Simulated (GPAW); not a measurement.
Consider WN2 (R-3m).

```cif
data_structure
_symmetry_space_group_name_H-M 'P 1'
_symmetry_Int_Tables_number 1
_cell_length_a 5.7156
_cell_length_b 5.7156
_cell_length_c 5.7156
_cell_angle_alpha 29.288
_cell_angle_beta 29.288
_cell_angle_gamma 29.288
_cell_volume 39.54
loop_
_atom_site_label
_atom_site_type_symbol
_atom_site_fract_x
_atom_site_fract_y
_atom_site_fract_z
_atom_site_occupancy
W1 W 0.00000 0.00000 0.00000 1
N2 N 0.82300 0.82300 0.82300 1
N3 N 0.17700 0.17700 0.17700 1
```

Absorber: atom 2, with 3 N at 1.70 Å (pyramidal, site symmetry 3m). Method: GPAW, LDA, excited-electron core hole (neutral cell), 12-atom cell with 5.8 Å between holes, 6×6×6 k points, dipole transitions, Gaussian full width 0.9 eV up to 4 eV, rising linearly to 3.5 eV at 25 eV, without spin-orbit coupling.

Q: Where do the maxima of the N K edge fall?

Main maxima up to 24 eV above the zero (height): 2.4 eV (4.54), 4.2 eV (2.27), 13.3 eV (0.63) and 19.4 eV (0.50). A K edge sees empty p states on the absorber. The total-energy difference is 402.83 eV. One term is added: -7.76 eV, since the hole is spin-paired here and a spin-polarised one costs that much less in the free atom (computed apart). The photon energy is then 395.07 eV. The functional leaves an error in such absolute values: in the free atom LDA prices this hole 3.5 eV below PBE (computed apart), and PBE is itself good to a few eV.

The N K spectrum (energy from the lowest empty level; intensity scaled to a mean of 1 over the first 20 eV; polarised curves are means over the symmetry-equivalent atoms):

```csv
E (eV),isotropic,ε ⊥ c,ε ∥ c
-2.0,0.00,0.00,0.00
-1.0,0.02,0.02,0.01
0.0,1.55,1.45,1.73
1.0,2.57,2.59,2.54
2.0,3.81,5.04,1.35
3.0,3.25,4.58,0.58
4.0,2.14,2.95,0.52
5.0,1.35,1.78,0.49
6.0,0.84,1.10,0.33
7.0,0.25,0.20,0.34
8.0,0.28,0.18,0.49
9.0,0.27,0.17,0.47
10.0,0.21,0.15,0.32
11.0,0.23,0.23,0.22
12.0,0.41,0.50,0.24
13.0,0.62,0.74,0.37
14.0,0.56,0.62,0.44
15.0,0.38,0.35,0.44
16.0,0.30,0.18,0.55
17.0,0.35,0.13,0.79
18.0,0.43,0.17,0.96
19.0,0.49,0.24,0.99
20.0,0.49,0.27,0.91
21.0,0.44,0.27,0.78
22.0,0.42,0.28,0.70
23.0,0.41,0.30,0.62
24.0,0.38,0.30,0.54
25.0,0.37,0.30,0.50
26.0,0.39,0.34,0.49
27.0,0.44,0.42,0.47
28.0,0.50,0.52,0.46
29.0,0.54,0.59,0.46
30.0,0.55,0.60,0.43
31.0,0.52,0.59,0.39
32.0,0.49,0.55,0.36
```

The holes are only 5.8 Å apart, so the shape is probably not converged with cell size; no larger cell was run here. The mesh is coarse (0.25 Å⁻¹ between points), so small maxima may be mesh ripples. Lifetime broadening is put in by hand, and intensities beyond about 20 eV depend on it and on the partial waves; weight that the partial waves miss at high energy is lost. The structure is a published determination, not relaxed.

Wall times of the underlying runs (GPAW, LDA, WN2, cutoff 500 eV), all on 4 MPI ranks of Intel Xeon Platinum 8488C (Sapphire Rapids), shared host:

| run | atoms | k-mesh | spectrum's k-mesh | empty bands | core hole | wall time |
| --- | --- | --- | --- | --- | --- | --- |
| SCF | 3 | 10×10×10 | – | – | – | 47 s |
| core-level spectrum | 12 | 5×5×5 | 6×6×6 | 117 | XCH | 4.4 min |

[Banner, clock and machine lines of the logs are left out without a mark of their own.]

[Logs are printed without paths, hosts, clocks, repeated set-up lines and the standing remarks that a program may print on its own settings, such as how far it seeks lower states.]

[Hosts, paths, dates, database ids (printed as entryN), source tags and the programs' standing remarks are cut or masked in the printed files.]

[Lists of maxima count a maximum above −3 eV only where it reaches 4 % of the highest in the window and stands out from its surroundings by 2 % of it (1.5 % where it reaches 55 %); shoulders and weaker maxima are passed over, and of the rest the first, up to two pre-edge ones and the few strongest are named.]
